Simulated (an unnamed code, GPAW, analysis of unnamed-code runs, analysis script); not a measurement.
# V_Br in LiBr (Fm-3m): levels and formation energies (GPAW)

At which Fermi levels does V_Br in LiBr (Fm-3m) change its charge? Model: a cell of 54 host atoms with 1 Br taken out.

Method: GPAW plane-wave PAW DFT, PBEsol, in GPAW 26.7.0.

### 1. The starting structure

The cell holds 53 atoms: 27 Li and 26 Br. Cell: a = 11.481 Å, b = 11.481 Å, c = 11.481 Å, α = 60.0°, β = 60.0°, γ = 60.0°. It derives from LiBr (space group Fm-3m). Nearest the centre at fractional (0.500, 0.500, 0.500): Li28 at 2.71 Å, Li32 at 2.71 Å, Li44 at 2.71 Å, Li34 at 2.71 Å, Li50 at 2.71 Å, Li46 at 2.71 Å, Br29 at 3.83 Å, Br45 at 3.83 Å.

As a file:

```xyz
53
Lattice="0.0000 8.1180 8.1180 8.1180 0.0000 8.1180 8.1180 8.1180 0.0000" Properties=species:S:1:pos:R:3 pbc="T T T"
Li    0.0000    0.0000    0.0000
Br    2.7060    2.7060    2.7060
Li    2.7060    2.7060    0.0000
Br    5.4120    5.4120    2.7060
Li    5.4120    5.4120    0.0000
Br    8.1180    8.1180    2.7060
Li    2.7060    0.0000    2.7060
Br    5.4120    2.7060    5.4120
Li    5.4120    2.7060    2.7060
Br    8.1180    5.4120    5.4120
Li    8.1180    5.4120    2.7060
Br   10.8239    8.1180    5.4120
Li    5.4120    0.0000    5.4120
Br    8.1180    2.7060    8.1180
Li    8.1180    2.7060    5.4120
Br   10.8239    5.4120    8.1180
Li   10.8239    5.4120    5.4120
Br   13.5299    8.1180    8.1180
Li    0.0000    2.7060    2.7060
Br    2.7060    5.4120    5.4120
Li    2.7060    5.4120    2.7060
Br    5.4120    8.1180    5.4120
Li    5.4120    8.1180    2.7060
Br    8.1180   10.8239    5.4120
Li    2.7060    2.7060    5.4120
Br    5.4120    5.4120    8.1180
Li    5.4120    5.4120    5.4120
Li    8.1180    8.1180    5.4120
Br   10.8239   10.8239    8.1180
Li    5.4120    2.7060    8.1180
Br    8.1180    5.4120   10.8239
Li    8.1180    5.4120    8.1180
Br   10.8239    8.1180   10.8239
Li   10.8239    8.1180    8.1180
Br   13.5299   10.8239   10.8239
Li    0.0000    5.4120    5.4120
Br    2.7060    8.1180    8.1180
Li    2.7060    8.1180    5.4120
Br    5.4120   10.8239    8.1180
Li    5.4120   10.8239    5.4120
Br    8.1180   13.5299    8.1180
Li    2.7060    5.4120    8.1180
Br    5.4120    8.1180   10.8239
Li    5.4120    8.1180    8.1180
Br    8.1180   10.8239   10.8239
Li    8.1180   10.8239    8.1180
Br   10.8239   13.5299   10.8239
Li    5.4120    5.4120   10.8239
Br    8.1180    8.1180   13.5299
Li    8.1180    8.1180   10.8239
Br   10.8239   10.8239   13.5299
Li   10.8239   10.8239   10.8239
Br   13.5299   13.5299   13.5299
```

Known beforehand: the electronic dielectric constant, 3.56, and the static one, 12.63, computed on the host (DFPT, PBEsol (unnamed code)).

The cell's shortest repeat is 11.5 Å.

### 2. GPAW: the charge states

Each charge needs its own total energy at its own relaxed structure. GPAW starts from the structures that the unnamed code relaxed in the same cell. A uniform background keeps charged cells neutral.

Method: GPAW plane-wave PAW DFT, PBEsol. One state in full; the table below says how the others differ.

File run.py:

```python
import numpy as np
from ase.io import read, write
from ase.parallel import parprint, world
from gpaw import GPAW, PW
from gpaw import setup_paths
from ase.optimize import BFGS

setup_paths.insert(0, '.')
atoms = read('POSCAR')
calc = GPAW(mode=PW(550),
            xc='PBEsol',
            kpts=[[0.25, 0.25, 0.25]],
            charge=-1,
            occupations={'name': 'fermi-dirac', 'width': 0.001},
            nbands=113,
            convergence={'density': 1e-05, 'forces': 0.001},
            maxiter=150,
            symmetry='off',
            txt='gpaw.txt')
atoms.calc = calc
opt = BFGS(atoms, trajectory='relax.traj', logfile='-')
done = opt.run(fmax=0.02, steps=80)
parprint('Converged:', done)
energy = atoms.get_potential_energy()
forces = atoms.get_forces()
parprint(f'Energy: {energy:.6f} eV, largest force {np.linalg.norm(forces, axis=1).max():.4f} eV/A')
calc.write('gs.gpw')
write('final.xyz', atoms)
for s in range(calc.get_number_of_spins()):
    parprint('Levels (eV), spin', s, calc.get_eigenvalues(kpt=0, spin=s)[-16:].round(3))
field = calc.get_electrostatic_potential()
if world.rank == 0:
    np.save('potential.npy', field)
field = calc.get_pseudo_density()
if world.rank == 0:
    np.save('density.npy', field)
```

File POSCAR:

```
Li Br Li Br Li Br Li Br Li Br Li Br Li Br Li Br Li Br Li Br Li Br Li Br Li Br Li Br Li Br Li Br Li Br Li Br Li Br Li Br Li Br Li Br Li Br Li Br Li Br Li Br
 1.0000000000000000
     0.0000000000000000    8.1179540481299082    8.1179540481299082
     8.1179540481299082    0.0000000000000000    8.1179540481299082
     8.1179540481299082    8.1179540481299082    0.0000000000000000
 Li  Br  Li  Br  Li  Br  Li  Br  Li  Br  Li  Br  Li  Br  Li  Br  Li  Br  Li  Br  Li  Br  Li  Br  Li  Br  Li  Br  Li  Br  Li  Br  Li  Br  Li  Br  Li  Br  Li  Br  Li  Br  Li  Br  Li  Br  Li  Br  Li  Br  Li  Br 
   1   1   1   1   1   1   1   1   1   1   1   1   1   1   1   1   1   1   1   1   1   1   1   1   1   1   2   1   1   1   1   1   1   1   1   1   1   1   1   1   1   1   1   1   1   1   1   1   1   1   1   1
Direct
 -0.0004005083675402  0.0007345605524671  0.0001311283778874
  0.1666725832757717  0.1677868463933977  0.1671742170767184
[... 9 atom lines left out ...]
  0.1662871381447124  0.5007717212680201  0.8334076197542369
[... 9 atom lines left out ...]
  0.4994960579290575  0.1671239033362557  0.4999744581319089
[... 1 atom line left out ...]
  0.4995976642855166  0.1673245877758002  0.8334998646064291
[... 1 atom line left out ...]
  0.4994960039139625  0.5005592900537338  0.1665234963260684
[... 1 atom line left out ...]
  0.3588627338293642  0.3598984658327242  0.6407721731303356
[... 3 atom lines left out ...]
  0.3587889252187279  0.6413841895421288  0.3592826304165809
[... 1 atom line left out ...]
  0.3595509127943752  0.6409234142039761  0.6403643742782166
[... 4 atom lines left out ...]
  0.8330129691006996  0.1673762655326983  0.5000639833634559
[... 3 atom lines left out ...]
  0.8329689719550866  0.5007013992487148  0.1667499031349779
  0.6400060909562094  0.3602752091605627  0.3596849688019660
[... 1 atom line left out ...]
  0.6405898207288900  0.3597869627435037  0.6410696928017646
[... 3 atom lines left out ...]
  0.6404246140036671  0.6414579775650682  0.3593749464731904
[... 2 atom lines left out ...]
  0.8325834140750268  0.8336700123879331  0.8330209954629165
```

Run with:

```
$ gpaw-setup -f PBEsol Br Li
$ OMP_NUM_THREADS=1 mpirun -n 4 gpaw python run.py > stdout
```

The program printed:

```text
[shortened: banners, details of potentials and solvers, and blank lines are left out]
Input parameters:
  mode=PW(ecut=550.0),
  charge=-1,
  convergence={'density': 1e-05, 'forces': 0.001},
  kpts=KPoints(kpts=array([[0.25, 0.25, 0.25]])),
  maxiter=150,
  nbands=113,
  occupations=Occupations(name='fermi-dirac', width=0.001),
  symmetry=Symmetry(point_group=False, time_reversal=False),
  xc=XC(name='PBEsol')
Atoms  # Å, Bohr magnetons
|    | symbol |         x |         y |         z |    initial magnetic moments |
|  0 |     Li |  0.007028 | -0.002187 |  0.002712 | ( 0.0000,  0.0000,  0.0000) |
[...]
Unit cell  # Å
| periodic |        x |        y |        z |   lengths |    angles |
|      yes | 0.000000 | 8.117954 | 8.117954 | 11.480521 | 60.000000 |
|      yes | 8.117954 | 0.000000 | 8.117954 | 11.480521 | 60.000000 |
|      yes | 8.117954 | 8.117954 | 0.000000 | 11.480521 | 60.000000 |
Number of symmetries: 1
|   | kind |            matrix            |
| 0 |  E   |  1, 0, 0,  0, 1, 0,  0, 0, 1 |
BZ-sampling:
  Number of BZ points: 1
  Number of IBZ points: 1
K-points  # in reciprocal-cell coordinates
|   |                                coordinates |     weight |
| 0 | (  0.25000000,   0.25000000,   0.25000000) | 1.00000000 |
Plane wave coefficients: 31344
Cutoff: 550.0 eV
Spin-components: 1 (collinear spins)
Bands:           113
Projectors:      265
Spin-degeneracy: 2
Datatype:        complex128
Density:
  Valence electrons: 209.0
  Components: 1
  Grid points: [63 63 63]
  Charge: -1.0  # |e|
Potential:
  Grid points: [63 63 63]
species:
  Li:
    valence: 1
[...]
|    p |        |      19.355 |    1.111 |
    |    d |        |       0.000 |    1.111 |
    Using partial waves for Br as LCAO basis
Reference energy: -1847667.239231  # eV
eigensolver:
  Converge bands: occupied
  niter=2
density mixing:
  MSR1-Mixer
  Pratt-step length: 0.05
  Old densities: 10
  SVD Regularization: 0.005
  Good broyden scale: 1.0
  Trust region scale: 1.0
  Backstep threshold: 4.0
  History deletion threshold: 6.0
  Fourier metric: weight=20.0, sigma=0.015
occupation numbers:
  Fermi-Dirac:
    width: 0.0010  # eV
poisson solver:
  ecut: 4400.0  # eV
  uniform background charge: -1.0  # electrons
xc functional:
Initialization done in: 7.027 s
convergence criteria:
maximum number of iterations: 150
SCF iterations
|iter     | |      energy | eigst |  dens |force |
|iter:   1| | -175.407031 | -1.02 |       |      |
|iter:   2| | -175.340804 | -2.60 | -1.37 |      |
|iter:   3| | -175.164177 | -2.52 | -1.40 |      |
|iter:   4| | -175.124180 | -3.12 | -1.83 |      |
[...]
|iter:   9| | -175.124406c| -7.98c| -4.31 |      |
|iter:  10| | -175.124406c| -8.03c| -4.80 |      |
|iter:  11| | -175.124406c| -8.67c| -5.38c|      |
|iter:  12| | -175.124406c| -9.42c| -5.96c|-3.92c|
Converged in 12 steps
[...]
Energy contributions relative to reference atoms: (reference = -1847667.239231)
Energy contributions:
  Kinetic:         273.751943
  Coulomb:        -262.198184
  Zero:             -0.246187
  External:          0.000000
  Xc:             -186.431978
  Entropy:          -0.000000
[...]
Free energy:    -175.124406
  Extrapolated:   -175.124406
[...]
Fermi level: 4.734
[...]
| band index |      eig [eV] | occ [0-2] |
|          0 |       -12.632 |     2.000 |
[...]
Gap: 2.035 eV
[...]
Forces  # eV/Ang
|        x |        y |        z |
| -0.00024 | -0.00022 | -0.00024 |  # Li   0
[key lines of the parts left out:]
dipole moment: (-63.757735, 1.074917, -7.922805)  # |e|*Ang
```

It took 2 min on 4 MPI ranks of Arm Neoverse N1, shared host; peak memory 1.8 GiB; 8 min of CPU time.

The runs, on 4 MPI ranks of Arm Neoverse N1, shared host:

| charge | moment held (μB) | k-points | occupations | outcome | force calls | largest force component (eV/Å) | time |
| --- | --- | --- | --- | --- | --- | --- | --- |
| −1 | no spin | one point at (¼, ¼, ¼) | 0.001 eV wide | converged | 1 | 0.013 | 2 min |
| 0 | 1 | one point at (¼, ¼, ¼) | 0.001 eV wide | converged | 1 | 0.014 | 3.9 min |
| −1 | no spin | 2×2×2 shifted by half a step | 0.001 eV wide | converged | 1 | 0.055 | 16 min |
| +1 | no spin | one point at (¼, ¼, ¼) | 0.001 eV wide | converged | 1 | 0.0087 | 1.8 min |
| +1 | no spin | 2×2×2 shifted by half a step | 0.001 eV wide | converged | 1 | 0.016 | 19 min |
| 0 | 1 | 2×2×2 shifted by half a step | 0.001 eV wide | converged | 1 | 0.047 | 48 min |

### 3. Corrections and levels

A charged cell interacts with its periodic copies and the background. The energy of a point charge, screened by the host's static dielectric constant, removes the leading part. The potential at far atoms (Gaussian weight of 0.7 Å), less the host's and less the model's, gives a shift, which enters times the charge.

The host is the defect-free supercell at the same k-points; band edges come from the unit cell, dense mesh. Chemical potentials: Br (solid Br2 (Cmce)) and Li (bcc), in the same program.

GPAW, by state, in eV:

| charge | moment (μB) | energy over the host, electrons at the valence top | point-charge term | shift at far sites | its spread | correction |
| --- | --- | --- | --- | --- | --- | --- |
| −1 | 0 | 9.492 | 0.161 | -0.203 | 0.050 | 0.364 |
| 0 | 1 | 5.825 | 0.000 | -0.210 | 0.006 | 0.000 |
| +1 | 0 | 2.037 | 0.161 | -0.197 | 0.036 | -0.036 |

Potentials at atomic sites for charge −1, some of the atoms:

| atom | distance from the model charge, at the starting site (Å) | potential less the host's (eV) | point-charge model (eV) |
| --- | --- | --- | --- |
| Li44 | 2.273 | 0.327 | 0.191 |
| Li46 | 2.287 | 0.323 | 0.188 |
| Br39 | 3.821 | -0.214 | 0.010 |
| Br22 | 3.825 | -0.200 | 0.010 |
| Br31 | 3.831 | -0.214 | 0.009 |
| Br16 | 3.833 | -0.213 | 0.009 |
| Li40 | 4.652 | -0.312 | -0.028 |
| Li27 | 4.658 | -0.307 | -0.028 |
| Li21 | 4.665 | -0.311 | -0.028 |
| Br41 | 5.414 | -0.097 | -0.054 |
| Br49 | 5.420 | -0.097 | -0.054 |
| Li38 | 6.054 | -0.245 | -0.051 |
| Li42 | 6.056 | -0.246 | -0.051 |
| Li23 | 6.057 | -0.245 | -0.051 |
| Li13 | 6.060 | -0.252 | -0.051 |
| Br20 | 6.622 | -0.289 | -0.054 |
| Br2 | 6.623 | -0.298 | -0.054 |
| Br8 | 6.627 | -0.290 | -0.054 |

Levels between the charges obtained, the lowest state of each, in eV from the valence top:

| level | corrected | uncorrected |
| --- | --- | --- |
| (+1/0) | 3.824 | 3.788 |
| (0/−1) | 4.031 | 3.667 |

Limit set by the element alone; other compounds of these elements are not counted. Chemical potentials from the elements' reference states: Br 0.00 eV, Li -3.14 eV. Formation energy by charge state (Br-rich; gap 4.98 eV):

| charge | at valence top (eV) | at conduction bottom (eV) | correction included (eV) |
| --- | --- | --- | --- |
| +1 | 0.19 | 5.17 | -0.04 |
| 0 | 4.01 | 4.01 | 0.00 |
| −1 | 8.05 | 3.06 | 0.36 |

```csv
Fermi level (eV),lowest formation energy (eV)
0.00,0.19
0.45,0.64
0.91,1.10
1.36,1.55
1.81,2.00
2.26,2.45
2.72,2.91
3.17,3.36
3.63,3.82
4.08,3.97
4.53,3.51
4.98,3.06
```

Limit set by the element alone; other compounds of these elements are not counted. Chemical potentials from the elements' reference states: Li 0.00 eV, Br -3.14 eV. Formation energy by charge state (Li-rich; gap 4.98 eV):

| charge | at valence top (eV) | at conduction bottom (eV) | correction included (eV) |
| --- | --- | --- | --- |
| +1 | -2.95 | 2.03 | -0.04 |
| 0 | 0.87 | 0.87 | 0.00 |
| −1 | 4.90 | -0.08 | 0.36 |

```
Fermi level (eV)  lowest formation energy (eV)
            0.00                         -2.95
            0.45                         -2.50
            0.91                         -2.05
            1.36                         -1.59
            1.81                         -1.14
            2.26                         -0.69
            2.72                         -0.23
            3.17                          0.22
            3.63                          0.67
            4.08                          0.83
            4.53                          0.37
            4.98                         -0.08
```

### 4. What came out

| Item | Value |
| --- | --- |
| gap of the host | 4.98 eV |
| level (plus 1/0) | 3.82 eV above the valence top |
| level (0/minus 1) | 4.03 eV above the valence top |
| formation energy at charge plus 1, Fermi level at the valence top, the exchanged atoms from their elements | 0.19 eV |
| formation energy at charge 0, Fermi level at the valence top, the exchanged atoms from their elements | 4.01 eV |
| formation energy at charge minus 1, Fermi level at the valence top, the exchanged atoms from their elements | 8.05 eV |

**Reading.** With GPAW, V_Br has (+1/0) at 3.82 and (0/−1) at 4.03 eV above the valence top, in a gap of 4.98 eV (charges −1 to +1 were run). The largest correction, 0.364 eV at charge −1, is 0.161 eV from the point charge and 0.203 eV from the shift. At the relaxations' single k-point the defect-free supercell missed the unit cell's energy by 0.02 eV an atom, so the energies were taken again on a 2×2×2 mesh, where forces reach 0.06 eV/Å: the structures are not quite minima there. Under Li-rich conditions the lowest formation energy of the charges run is negative for Fermi levels from 0.00 to 2.95 eV and from 4.91 to 4.98 eV. What this leaves open: PBEsol makes the gap too small and tends to spread out bound carriers.

[Logs are printed without paths, hosts, clocks, repeated set-up lines and the standing remarks that a program may print on its own settings, such as how far it seeks lower states.]

[Hosts, paths, dates, database ids (printed as entryN), source tags and the programs' standing remarks are cut or masked in the printed files.]

[Where a table of states has a column of steps, it counts the stored structures, which are thinned; the runs took as many ionic steps or more.]

[For some hosts the program warned that the k-mesh of the response run may be too coarse for force constants and the static dielectric constant; such warnings are not shown here.]
